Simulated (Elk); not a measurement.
# Optical response of CaF2 (Fluorite), part 2 of 2

Aim: the dielectric function of CaF2 (Fluorite), and the optical constants that follow from it.

Elk 11.2.3 (patched build); DFT, PBE, all-electron APW+lo, Dirac cores, scalar-relativistic bands, independent-particle optical response without local fields.

So far. Step 2 (Ground state): There is a gap, 7.34 eV on this mesh (points off the mesh can give less), so no carriers' term is needed.

## (3) Independent particles

The spectrum is a sum over vertical transitions between filled and empty bands at the fixed density, so many empty bands are needed.

This step: DFT, PBE, all-electron APW+lo, Dirac cores, scalar-relativistic bands, independent-particle optical response without local fields (Elk 11.2.3 (patched build)).

elk.in reads:

```
tasks
  121

optcomp
  1 1

xctype
  20

nempty
  14

lorbcnd
  .true.

rgkmax
  7.0

swidth
  0.0055124

wplot
  400 100 0
  0.0 0.80849

sppath
  './'

avec
  0.000000000000 5.160842046353 5.160842046353
  5.160842046353 0.000000000000 5.160842046353
  5.160842046353 5.160842046353 0.000000000000

atoms
  2
  'Ca.in'
  1
  0.000000000000 0.000000000000 0.000000000000   0.000 0.000 0.000
  'F.in'
  2
  0.750000000000 0.750000000000 0.750000000000   0.000 0.000 0.000
  0.250000000000 0.250000000000 0.250000000000   0.000 0.000 0.000

ngridk
  10 10 10
```

Run with:

```sh
$ OMP_NUM_THREADS=4 elk
```

The program printed:

```text
┌─────────────────────────────────┐
│ Elk code version 11.2.3 started │
└─────────────────────────────────┘

Info(readinput): the functional depends on the density's gradient
 muffin-tin radial points multiplied by    2.00000
 (not where nrmtscf is given)

┌────────────────────┐
│ Current task : 121 │
└────────────────────┘

Info(dielectric):
 dielectric tensor written to EPSILON_ij.OUT
 optical conductivity written to SIGMA_ij.OUT
 for components
  i = 1, j = 1

┌──────────────────┐
│ Elk code stopped │
└──────────────────┘
```

The job ended after 2.6 s (4 threads of Arm Neoverse V1, shared host; peak memory 0.04 GiB).

This step gave:

- electronic dielectric constant ε∞, mean over x, y and z (by symmetry where fewer were run): 2.238
- main peak of Im epsilon, first axis: 10.66 eV
- centre of weight of the strongest loss peak in the window: 13.81 eV

Values under the direct gap are tails of Lorentzian lines. Im ε, E ∥ x against photon energy; read off at these points:

photon energy (eV), Im ε, E ∥ x and a bar:
```
      0.0       0.00 
      1.0       0.00 
      2.0       0.00 
      3.0       0.01 
      4.0       0.01 
      5.0       0.02 
      6.0       0.03 
      7.0       0.06 
      8.0       0.40 ###
      9.0       0.71 #####
     10.0       2.72 #################
     10.7       4.67 ##############################
     11.0       4.19 ###########################
     12.0       2.27 ###############
     13.0       1.52 ##########
     14.0       0.46 ###
     15.0       0.44 ###
     16.0       0.65 ####
     17.0       0.71 #####
     18.0       0.67 ####
     19.0       0.63 ####
     20.0       0.50 ###
     21.0       0.53 ###
```

Re ε, E ∥ x against photon energy:

```csv
photon energy (eV),"Re ε, E ∥ x"
0,2.24
1,2.24
2,2.27
3,2.31
4,2.37
5,2.46
6,2.61
7,2.86
8,3.20
9,3.64
10,4.86
11,1.19
12,0.695
13,0.119
14,0.333
15,1.04
16,1.25
17,1.22
18,1.22
19,1.43
20,1.36
21,1.66
```

The reflectivity at normal incidence, E ∥ x has structure finer than the step of the table below, so its rows give means over 0.5 eV, whole bins alone (the curve runs from 0 to 21.9 eV). Peaks (eV: height): 11.06: 23.4, 12.76: 19.5.

Reflectivity at normal incidence, E ∥ x against photon energy; means over each step:

```
photon energy (eV)  reflectivity at normal incidence, E ∥ x (%)
               0.5                                         3.96
               1.0                                         3.98
               1.5                                         4.02
               2.0                                         4.07
               2.5                                         4.15
               3.0                                         4.24
               3.5                                         4.36
               4.0                                         4.50
               4.5                                         4.68
               5.0                                         4.90
               5.5                                         5.18
               6.0                                         5.52
               6.5                                         5.98
               7.0                                         6.62
               7.5                                         7.62
               8.0                                         8.43
               8.5                                         9.18
               9.0                                         10.3
               9.5                                         12.3
              10.0                                         17.3
              10.5                                         21.0
              11.0                                         22.6
              11.5                                         18.8
              12.0                                         15.6
              12.5                                         17.3
              13.0                                         17.2
              13.5                                         15.4
              14.0                                         7.62
              14.5                                         1.55
              15.0                                         1.08
              15.5                                         1.35
              16.0                                         1.98
              16.5                                         1.72
              17.0                                         2.18
              17.5                                         1.78
              18.0                                         2.07
              18.5                                         1.49
              19.0                                         2.07
              19.5                                         1.81
              20.0                                         1.75
              20.5                                         2.14
              21.0                                         2.39
              21.5                                         2.53
```

The refractive index n and extinction k by photon energy:

| photon energy (eV) | n | k |
| --- | --- | --- |
| 0.0 | 1.50 | 0 |
| 0.5 | 1.50 | 3.5e-4 |
| 1.0 | 1.50 | 7.1e-4 |
| 1.5 | 1.50 | 0.00109 |
| 2.0 | 1.51 | 0.00150 |
| 2.5 | 1.51 | 0.00194 |
| 3.0 | 1.52 | 0.00243 |
| 3.5 | 1.53 | 0.00300 |
| 4.0 | 1.54 | 0.00366 |
| 4.5 | 1.55 | 0.00446 |
| 5.0 | 1.57 | 0.00547 |
| 5.5 | 1.59 | 0.00677 |
| 6.0 | 1.61 | 0.00858 |
| 6.5 | 1.65 | 0.0113 |
| 7.0 | 1.69 | 0.0163 |
| 7.5 | 1.76 | 0.0352 |
| 8.0 | 1.79 | 0.111 |
| 8.5 | 1.85 | 0.177 |
| 9.0 | 1.92 | 0.186 |
| 9.5 | 2.03 | 0.213 |
| 10.0 | 2.28 | 0.595 |
| 10.5 | 2.15 | 0.984 |
| 11.0 | 1.66 | 1.26 |
| 11.5 | 1.28 | 1.03 |
| 12.0 | 1.24 | 0.916 |
| 12.5 | 1.16 | 0.951 |
| 13.0 | 0.908 | 0.840 |
| 13.5 | 0.737 | 0.689 |
| 14.0 | 0.672 | 0.344 |
| 14.5 | 0.912 | 0.225 |
| 15.0 | 1.04 | 0.212 |
| 15.5 | 1.11 | 0.232 |
| 16.0 | 1.15 | 0.281 |
| 16.5 | 1.12 | 0.243 |
| 17.0 | 1.15 | 0.310 |
| 17.5 | 1.15 | 0.235 |
| 18.0 | 1.14 | 0.292 |
| 18.5 | 1.18 | 0.205 |
| 19.0 | 1.22 | 0.257 |
| 19.5 | 1.17 | 0.226 |
| 20.0 | 1.19 | 0.209 |
| 20.5 | 1.25 | 0.240 |
| 21.0 | 1.30 | 0.202 |
| 21.5 | 1.28 | 0.236 |

Values under the direct gap are tails of Lorentzian lines. Loss function −Im 1/ε at q → 0, E ∥ x against energy loss; read off at these points:

```
energy loss (eV)  loss function −Im 1/ε at q → 0, E ∥ x
            0.00                                      0
            0.50                                 2.1e-4
            1.00                                 4.3e-4
            1.50                                 6.5e-4
            2.00                                 8.8e-4
            2.50                                0.00112
            3.00                                0.00139
            3.50                                0.00168
            4.00                                0.00201
            4.50                                0.00239
            5.00                                0.00283
            5.50                                0.00338
            6.00                                0.00408
            6.50                                0.00506
            7.00                                0.00676
            7.50                                 0.0129
            8.00                                 0.0382
            8.50                                 0.0547
            9.00                                 0.0517
            9.50                                 0.0496
           10.00                                 0.0874
           10.50                                  0.136
           11.00                                  0.221
           11.50                                  0.361
           12.00                                  0.403
           12.50                                  0.435
           13.00                                  0.652
           13.50                                  0.981
           13.92                                   1.50
           14.00                                   1.41
           14.50                                  0.527
           15.00                                  0.344
           15.50                                  0.315
           16.00                                  0.326
           16.50                                  0.319
           17.00                                  0.356
           17.50                                  0.284
           18.00                                  0.347
           18.50                                  0.236
           19.00                                  0.258
           19.50                                  0.262
           20.00                                  0.236
           20.50                                  0.227
           21.00                                  0.174
           21.50                                  0.209
```

Optical constants at common wavelengths, from n + ik = √ε:

```csv
wavelength (nm),n,k,R (%),1/α
1550,1.50,0.001,4.0,217 µm
800,1.50,0.001,4.0,56 µm
633,1.51,0.001,4.1,34 µm
450,1.51,0.002,4.2,16 µm
308,1.54,0.004,4.5,6.6 µm
248,1.57,0.005,4.9,3.6 µm
193,1.64,0.011,5.9,1.4 µm
```

Below the direct gap, k and the depth come from the tails of the Lorentzian lines, not from transitions.

## (4) Results

| Property | Result |
| --- | --- |
| electronic dielectric constant ε∞, mean over x, y and z (by symmetry where fewer were run) (independent particles) | 2.24 |
| main peak of Im epsilon, first axis | 10.7 eV |
| centre of weight of the strongest loss peak in the window, first axis | 13.8 eV |

At this level (PBE, independent particles) CaF2 has ε∞ = 2.24 and n = 1.50 at 1550 nm, and Im ε peaks at 10.7 eV. On the mesh the gap is 7.34 eV and the least direct gap 7.59 eV, so on this mesh the band edges lie at different points. Distinct maxima of Im ε, read by a parabola through the highest points, lie at 10.66 eV (4.7), 16.96 eV (0.72) and 19.06 eV (0.65). Excitons and phonon-assisted transitions are missing, and so are local fields; PBE gaps are as a rule too small, which pulls the onset down and ε∞ up. The sum runs over mesh points, so small or evenly spaced maxima can still be ripples of the mesh.

[Machine, clock and banner lines and Python warnings are left out of the logs.]

[Logs are printed without paths, hosts, clocks, repeated set-up lines and the standing remarks that a program may print on its own settings, such as how far it seeks lower states.]

[Hosts, paths, dates, database ids (printed as entryN), source tags and the programs' standing remarks are cut or masked in the printed files.]
